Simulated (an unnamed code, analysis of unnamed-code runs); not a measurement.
# V_C in SiC (F-43m), charge +2

Aim: the structure, spin and electronic states of V_C in SiC (F-43m) with charge +2. The model is a cell of 54 host atoms with 1 C taken out.

Program: the unnamed code. Level of theory: plane-wave PAW DFT, PBE; relaxation and single points of a defect supercell at fixed charge in a uniform background. Results are calculated unless marked as measured.

## (1) Set-up

The cell holds 53 atoms: 27 Si and 26 C. Its edges and angles: a = 9.290 Å, b = 9.290 Å, c = 9.290 Å, α = 60.0°, β = 60.0°, γ = 60.0°. It derives from SiC (space group F-43m). Nearest the centre at fractional (0.417, 0.417, 0.417): Si32 at 1.90 Å, Si28 at 1.90 Å, Si27 at 1.90 Å, Si44 at 1.90 Å, C24 at 3.10 Å, C16 at 3.10 Å, C10 at 3.10 Å, C12 at 3.10 Å. The cell carries charge +2.

Screening for the image-charge correction: ε∞ = 7.06, ε0 = 10.43, computed on the host (DFPT, PBEsol, on the r2SCAN cell), and a cell off the functional's own equilibrium shifts the ionic part.

The cell's shortest repeat is 9.3 Å.

## (2) Relaxation, PBE

Random displacements of about 0.05 Å break the site symmetry at the start, so that the relaxation can reach a distorted minimum if there is one. Forces are taken at the zone centre alone. The cell holds 2 electrons fewer than the neutral one, with a uniform background that keeps it neutral on the whole.

Input file qp2.relax_smeared/input.yaml:

```yaml
crystal:
  lattice:
    - [0.0, 6.56908479, 6.56908479]
    - [6.56908479, 0.0, 6.56908479]
    - [6.56908479, 6.56908479, 0.0]
  atoms:
    - { symbol: Si, position: [0.0, 0.0, 0.0] }
    - { symbol: C, position: [0.08333333, 0.08333333, 0.08333333] }
    - { symbol: Si, position: [0.0, 0.0, 0.33333333] }
    - { symbol: C, position: [0.08333333, 0.08333333, 0.41666667] }
    - { symbol: Si, position: [0.0, 0.0, 0.66666667] }
    - { symbol: C, position: [0.08333333, 0.08333333, 0.75] }
    - { symbol: Si, position: [0.0, 0.33333333, 0.0] }
    - { symbol: C, position: [0.08333333, 0.41666667, 0.08333333] }
    - { symbol: Si, position: [0.0, 0.33333333, 0.33333333] }
    - { symbol: C, position: [0.08333333, 0.41666667, 0.41666667] }
    - { symbol: Si, position: [0.0, 0.33333333, 0.66666667] }
    - { symbol: C, position: [0.08333333, 0.41666667, 0.75] }
    - { symbol: Si, position: [0.0, 0.66666667, 0.0] }
    - { symbol: C, position: [0.08333333, 0.75, 0.08333333] }
    - { symbol: Si, position: [0.0, 0.66666667, 0.33333333] }
    - { symbol: C, position: [0.08333333, 0.75, 0.41666667] }
    - { symbol: Si, position: [0.0, 0.66666667, 0.66666667] }
    - { symbol: C, position: [0.08333333, 0.75, 0.75] }
    - { symbol: Si, position: [0.33333333, 0.0, 0.0] }
    - { symbol: C, position: [0.41666667, 0.08333333, 0.08333333] }
    - { symbol: Si, position: [0.33333333, 0.0, 0.33333333] }
    - { symbol: C, position: [0.41666667, 0.08333333, 0.41666667] }
    - { symbol: Si, position: [0.33333333, 0.0, 0.66666667] }
    - { symbol: C, position: [0.41666667, 0.08333333, 0.75] }
    - { symbol: Si, position: [0.33333333, 0.33333333, 0.0] }
    - { symbol: C, position: [0.41666667, 0.41666667, 0.08333333] }
    - { symbol: Si, position: [0.33333333, 0.33333333, 0.33333333] }
    - { symbol: Si, position: [0.33333333, 0.33333333, 0.66666667] }
    - { symbol: C, position: [0.41666667, 0.41666667, 0.75] }
    - { symbol: Si, position: [0.33333333, 0.66666667, 0.0] }
    - { symbol: C, position: [0.41666667, 0.75, 0.08333333] }
    - { symbol: Si, position: [0.33333333, 0.66666667, 0.33333333] }
    - { symbol: C, position: [0.41666667, 0.75, 0.41666667] }
    - { symbol: Si, position: [0.33333333, 0.66666667, 0.66666667] }
    - { symbol: C, position: [0.41666667, 0.75, 0.75] }
    - { symbol: Si, position: [0.66666667, 0.0, 0.0] }
    - { symbol: C, position: [0.75, 0.08333333, 0.08333333] }
    - { symbol: Si, position: [0.66666667, 0.0, 0.33333333] }
    - { symbol: C, position: [0.75, 0.08333333, 0.41666667] }
    - { symbol: Si, position: [0.66666667, 0.0, 0.66666667] }
    - { symbol: C, position: [0.75, 0.08333333, 0.75] }
    - { symbol: Si, position: [0.66666667, 0.33333333, 0.0] }
    - { symbol: C, position: [0.75, 0.41666667, 0.08333333] }
    - { symbol: Si, position: [0.66666667, 0.33333333, 0.33333333] }
    - { symbol: C, position: [0.75, 0.41666667, 0.41666667] }
    - { symbol: Si, position: [0.66666667, 0.33333333, 0.66666667] }
    - { symbol: C, position: [0.75, 0.41666667, 0.75] }
    - { symbol: Si, position: [0.66666667, 0.66666667, 0.0] }
    - { symbol: C, position: [0.75, 0.75, 0.08333333] }
    - { symbol: Si, position: [0.66666667, 0.66666667, 0.33333333] }
    - { symbol: C, position: [0.75, 0.75, 0.41666667] }
    - { symbol: Si, position: [0.66666667, 0.66666667, 0.66666667] }
    - { symbol: C, position: [0.75, 0.75, 0.75] }
  host:
    repeats: [3, 3, 3]
    atoms:
      - { symbol: Si, position: [0.0, 0.0, 0.0] }
      - { symbol: C, position: [0.25, 0.25, 0.25] }
total_charge: 2
basis:
  ecutwfc: 420
  xc_grid: 2
hamiltonian:
  xc: pbe
  pseudopotentials: { kind: paw, paw: { folder: soft_1 } }
kpoints:
  mp_grid: { grid: [1, 1, 1] }
scf:
  occupations: { method: fermi_dirac, width: 0.01 }
  max_iter: 100
output:
  forces: true
  charged_corrections:
    epsilon: 7.06
    static_epsilon: 10.43
    defect_position: [0.416667, 0.416667, 0.416667]
relax:
  f_tol: 0.01
  max_steps: 80
  random_displacement: { amplitude: 0.05, seed: 213 }
checkpoint:
  write: "../qp2.relax_smeared.run"
  compress: false
  write_wavefunctions: true
  write_every: 100000
```

Started as:

```
> dft run input.yaml --threads 4 --pin off --max-ram 7536MiB --backend cpu --events-out ev --progress --plain --runs-dir out
```

Numbers of over 12 decimals in the logs are rounded to 6 here.

The log of the run:

```text
[... repeated set-up lines and file paths are left out, and long positions are rounded to six places ...]
Engine: dft, aarch64-unknown-linux-gnu
Pseudopotentials: kind: paw
Pseudopotential: Si, paw, valence charge 4, recommended cutoff 420 eV (normal), soft_1/Si.paw
Pseudopotential: C, paw, valence charge 4, recommended cutoff 420 eV (normal), soft_1/C.paw
Functional definition: PBE
  parameter kappa = 0.804
  parameter beta = 0.066725
  exchange = pbe_x(kappa = kappa, mu = beta*pi^2/3)
  correlation = pbe_c(beta = beta)
Crystal: 53 atoms, lattice volume = 566.950 Å³
Basis set: ecut = 420 eV, 11017 PW (Γ), exchange–correlation on 128×128×128 points (8 copies of the dense FFT grid, shifted against one another)
Bands: 158, of which v1, the nominal top of the filled ones, is band 105 counted from 1 (104 counted from 0)
Symmetry: 1 space group operations
k-points: 1
Non-local potential: Si, projectors of the file, l = 0: 2, l = 1: 2, l = 2: 1
Non-local potential: C, projectors of the file, l = 0: 2, l = 1: 2, l = 2: 1
PAW form: soft (Blöchl's): semilocal exchange-correlation on the pseudo side does not see the compensation charge
PAW one-centre angular grid: Si, 110 points (default); XC on 64 Gauss nodes
PAW one-centre angular grid: C, 110 points (default); XC on 64 Gauss nodes
Initial density: superposition of atomic densities (chi_scale 0.1, normalization cell, long waves kept (reshape's long-wave potential 0.09 eV rms))
Initial wavefunctions: pseudopotential atomic-orbital guess
Functional: x = pbe(κ = 0.804, μ = 0.219515), c = pbe(β = 0.066725)
SCF iter   1: F=—  HF=-23754.194755 eV  |F-HF|=—  |Δ(HF+E_count)|=         —  Δρ=1.45e-1  dr2=1.58e2  ethr=3.10e-3  ⟨swp⟩=6.0  Hψ=728  notcnv=0  defer=19
preconditioner: auto → Resta (q_TF=auto, 2.312 Å⁻¹)  ε∞=4.4  [insulator: Δε(μ)=4.181 eV  Ē_g=12.261 eV  σ=0.010 eV  W_gap=1.00  n_scr=112 (ndim 8)  ℏωp=22.6 eV  f_vac=0.000  D(μ)=0.00/eV (n_scr^D=0)  ε∞_Penn≈4.4]
SCF iter   2: F=—  HF=-23708.780984 eV  |F-HF|=—  |Δ(HF+E_count)|=    4.54e1  Δρ=4.87e-2  dr2=1.29e1  ethr=3.10e-3  ⟨swp⟩=4.0  Hψ=349  notcnv=0  defer=44
SCF iter   3: F=—  HF=-23706.089800 eV  |F-HF|=—  |Δ(HF+E_count)|=    2.69e0  Δρ=2.01e-2  dr2=1.53e0  ethr=3.10e-3  ⟨swp⟩=3.0  Hψ=255  notcnv=0  defer=44
SCF iter   4: F=—  HF=-23706.036487 eV  |F-HF|=—  |Δ(HF+E_count)|=   5.33e-2  Δρ=2.23e-3  dr2=3.86e-2  ethr=7.30e-4  ⟨swp⟩=3.0  Hψ=220  notcnv=0  defer=44
SCF iter   5: F=—  HF=-23706.046133 eV  |F-HF|=—  |Δ(HF+E_count)|=   9.65e-3  Δρ=7.92e-4  dr2=3.49e-3  ethr=1.84e-5  ⟨swp⟩=3.0  Hψ=237  notcnv=0  defer=44
SCF iter   6: F=—  HF=-23706.048618 eV  |F-HF|=—  |Δ(HF+E_count)|=   2.48e-3  Δρ=2.32e-4  dr2=4.66e-4  ethr=1.66e-6  ⟨swp⟩=2.0  Hψ=228  notcnv=0  defer=44
SCF iter   7: F=—  HF=-23706.049032 eV  |F-HF|=—  |Δ(HF+E_count)|=   4.14e-4  Δρ=7.58e-5  dr2=3.54e-5  ethr=2.22e-7  ⟨swp⟩=2.0  Hψ=246  notcnv=0  defer=44
SCF iter   8: F=-23706.049033 eV  HF=-23706.049033 eV  |F-HF|=1.61e-7  |Δ(HF+E_count)|=   7.15e-7  Δρ=1.27e-5  dr2=8.55e-7  ethr=1.19e-9  ⟨swp⟩=4.0  Hψ=583  notcnv=0
SCF 1 converged in 8 iterations: F = -23706.049033 eV  dr2 = 8.55e-7
  greatest PAW one-centre occupation: 0.642 electrons in one spin orbital (limit 2), on the C atom at site 15 (counted from 0), in its partial waves of l = 0
relax step   1: F+E_penalty+E_count = -23706.04903295 eV  Δ(F+E_penalty+E_count) = +0.000e0 eV  max|allowed force component| = 2.434e0 eV/Å  Δτ_max = 0.0000 Å  (8 SCF iters, dr2 threshold 2.50e-6 eV, accepted)
[... the SCF cycles and remarks between the steps are left out from here to the last step ...]
relax step   2: F+E_penalty+E_count = -23708.11766965 eV  Δ(F+E_penalty+E_count) = -2.069e0 eV  max|allowed force component| = 1.347e0 eV/Å  Δτ_max = 0.1952 Å  (5 SCF iters, dr2 threshold 1.00e-4 eV, accepted)
relax step   3: F+E_penalty+E_count = -23708.74965870 eV  Δ(F+E_penalty+E_count) = -6.320e-1 eV  max|allowed force component| = 8.775e-2 eV/Å  Δτ_max = 0.0683 Å  (5 SCF iters, dr2 threshold 1.00e-4 eV, accepted)
relax step   4: F+E_penalty+E_count = -23708.75151190 eV  Δ(F+E_penalty+E_count) = -1.853e-3 eV  max|allowed force component| = 9.992e-3 eV/Å  Δτ_max = 0.0066 Å  (5 SCF iters, dr2 threshold 4.81e-7 eV, accepted)
relax step   5: F+E_penalty+E_count = -23708.75151191 eV  Δ(F+E_penalty+E_count) = -9.411e-9 eV  max|allowed force component| = 1.001e-2 eV/Å  Δτ_max = 0.0000 Å  (2 SCF iters, accepted)
SCF iter   1: F=—  HF=-23708.751103 eV  |F-HF|=—  |Δ(HF+E_count)|=         —  Δρ=5.17e-5  dr2=1.83e-5  ethr=1.17e-7  ⟨swp⟩=4.0  Hψ=371  notcnv=0  defer=44
SCF iter   2: F=—  HF=-23708.751540 eV  |F-HF|=—  |Δ(HF+E_count)|=   4.37e-4  Δρ=2.48e-5  dr2=3.63e-6  ethr=8.72e-9  ⟨swp⟩=2.0  Hψ=207  notcnv=0  defer=44
SCF iter   3: F=—  HF=-23708.751539 eV  |F-HF|=—  |Δ(HF+E_count)|=   8.52e-7  Δρ=5.34e-6  dr2=1.41e-7  ethr=1.73e-9  ⟨swp⟩=2.0  Hψ=193  notcnv=0  defer=44
SCF iter   4: F=-23708.751539 eV  HF=-23708.751539 eV  |F-HF|=1.67e-9  |Δ(HF+E_count)|=   4.29e-9  Δρ=1.51e-6  dr2=1.36e-8  ethr=4.76e-11  ⟨swp⟩=5.0  Hψ=471  notcnv=0
SCF 6 converged in 4 iterations: F = -23708.751539 eV  dr2 = 1.36e-8
relax step   6: F+E_penalty+E_count = -23708.75153922 eV  Δ(F+E_penalty+E_count) = -2.731e-5 eV  max|allowed force component| = 5.178e-4 eV/Å  Δτ_max = 0.0016 Å  (4 SCF iters, accepted)
NSCF: frozen V_eff on 1 k-points
the band table was solved once a step of the walk had ended and its energy, with any forces and stress, was formed, with the checks that follow a solve (880 applications of the Hamiltonian). They found nothing against the state; [...]
SCF converged after 4 iterations
Free energy (F): -23708.751539 eV
Harris-Foulkes:  -23708.751539 eV  (|F-HF|=1.67e-9)
Internal energy: -23708.751539 eV  (E = F + TS)
E sigma→0 (E₀):  -23708.751539 eV
Fermi energy:    10.408803 eV
--- Per-component energies (eV) ---
  E_band       = 717.696506
  E_kinetic    = 3492.512357
  E_local      = -2768.510009  (includes V_loc(G=0)·N_el)
  E_nonlocal   = 1174.293690
  E_hartree    = 951.218901
  E_xc         = -2774.142263
  E_vxc        = -2835.734031  (∫ρ·V_xc dr)
  E_paw        = -16415.133941  (= ΣΔE_a)
  E_vpaw       = -247.303742  (= ΣTr[D̂ρ^β])
  E_aug_tail   = 0.001378  (compensation charges beyond the density's cutoff)
  E_ewald      = -7368.991652
  E_smearing   = -0.000000  (= −TS)
  E_closure    = 0.000000  (closes the sum)
  E_deformation_potential = 35.163208  (in the stress; not in F)
  Σ components = -23708.751539   (vs F -23708.751539, Δ=0.00e0)
--- Forces (eV/Å), atoms counted from 1 ---
  atom   1  Si    -0.00000091    -0.00002175    -0.00004488
  atom   2  C     -0.00006040    -0.00010513    -0.00005607
  [... 7 atoms left out ...]
  atom  10  C      0.00016040     0.00009578     0.00017708
  [... 1 atom left out ...]
  atom  12  C     -0.00031338     0.00007831     0.00025509
  [... 3 atoms left out ...]
  atom  16  C     -0.00020723     0.00018638    -0.00018081
  [... 7 atoms left out ...]
  atom  24  C     -0.00001363    -0.00033697     0.00031505
  [... 2 atoms left out ...]
  atom  27  Si    -0.00032778    -0.00033693    -0.00051727
  atom  28  Si     0.00028527     0.00031898    -0.00039856
  atom  29  C     -0.00019954    -0.00027617    -0.00002645
  [... 1 atom left out ...]
  atom  31  C      0.00003177     0.00032456    -0.00029499
  atom  32  Si     0.00033116    -0.00043879     0.00036822
  [... 11 atoms left out ...]
  atom  44  Si    -0.00006507     0.00008246     0.00026434
  [... 9 atoms left out ...]
  max |Σ_I F_I| component: 3.07e-5 eV/Å
--- Charged-cell corrections in eV (Makov–Payne, q = +2.000 e, ε = 10.430) ---
  F (periodic)     = -23708.751539  (uncorrected; the corrections below are reported, never added to it)
  E_corr1          = +0.963582  (monopole, q²α_M/2εL)
  F Makov-Payne    = -23707.787957  (F + E_corr1; no measured alignment; for a localised charge, not one spread in a band: unchecked)
  no potential alignment in this run, which stands beside a crystal: run the host's input off dft write-host-input, and read the two finished runs by dft place-levels (neither reads a slab, a wire or a sheet, whose cell leaves a vacuum)
--- Band table (eV) ---
  k-point 0: bands = ["-6.0106", "-4.1072", "-4.1072", "-4.1072", [... 150 left out ...] "16.9024", "16.9024", "16.9024", "16.9547"]
--- Relaxed structure (6 steps of the walk, 6 accepted, 0 SCFs on fresh bases) ---
  F+E_penalty+E_count = -23708.75153922 eV   max|allowed force component| = 5.178e-4 eV/Å
  atoms:
    - { symbol: Si, position: [-0.000210, -0.000972, -0.000248] }
    - { symbol: C, position: [0.083330, 0.082568, 0.083293] }
    [... 7 atoms left out ...]
    - { symbol: C, position: [0.082863, 0.416862, 0.417587] }
    [... 1 atom left out ...]
    - { symbol: C, position: [0.082860, 0.416863, 0.748811] }
    [... 3 atoms left out ...]
    - { symbol: C, position: [0.082863, 0.748086, 0.417586] }
    [... 7 atoms left out ...]
    - { symbol: C, position: [0.417624, 0.082099, 0.748812] }
    [... 2 atoms left out ...]
    - { symbol: Si, position: [0.327064, 0.326302, 0.327024] }
    - { symbol: Si, position: [0.327061, 0.326300, 0.685736] }
    - { symbol: C, position: [0.417624, 0.416862, 0.748811] }
    [... 1 atom left out ...]
    - { symbol: C, position: [0.417624, 0.748086, 0.082823] }
    - { symbol: Si, position: [0.327063, 0.685009, 0.327025] }
    [... 11 atoms left out ...]
    - { symbol: Si, position: [0.685777, 0.326297, 0.327024] }
    [... 9 atoms left out ...]
```

Run time: 9.9 s. Hardware: 4 threads of Arm Neoverse V2, shared host; peak memory 0.63 GiB; 36 s of CPU time.

Step by step:

```csv
step,energy less that of the first step (eV),largest force component (eV/Å)
1,0.0000,2.4344
2,-2.0686,1.3471
3,-2.7006,0.0878
4,-2.7025,0.0100
5,-2.7025,0.0100
6,-2.7025,0.0005
```

The atoms that moved most (Å, from the sites as typed, ahead of the random displacement, the mean shift of all atoms taken out):

```csv
atom,dx,dy,dz,length
Si44,-0.083,0.083,0.083,0.144
Si28,0.083,0.083,-0.083,0.144
Si32,0.083,-0.083,0.083,0.144
Si27,-0.083,-0.083,-0.083,0.144
Si25,0.000,0.000,-0.021,0.021
Si9,-0.021,0.000,0.000,0.021
Si21,0.000,-0.021,0.000,0.021
Si7,0.000,0.021,0.000,0.021
```

The largest force component ends at 0.0005 eV/Å, within the tolerance of 0.01 eV/Å. The energy fell by 2.70 eV, counted from the randomly displaced start.

The atoms nearest to the centre after the run:

```
atom  distance (Å)
Si32         2.035
Si28         2.041
Si44         2.041
Si27         2.045
 C33         3.088
 C16         3.090
 C31         3.090
 C29         3.091
 C45         3.091
 C12         3.093
 C43         3.094
 C10         3.096
 C26         3.096
 C24         3.097
 C39         3.097
 C22         3.099
```

(Part 1 of 2 ends here.)

[Logs are printed without paths, hosts, clocks, repeated set-up lines and the standing remarks that a program may print on its own settings, such as how far it seeks lower states.]

[Hosts, paths, dates, database ids (printed as entryN), source tags and the programs' standing remarks are cut or masked in the printed files.]

[A defect's name tells the site on which it was built; relaxed atoms can leave that site.]

[For some hosts the program warned that the k-mesh of the response run may be too coarse for force constants and the static dielectric constant; such warnings are not shown here.]
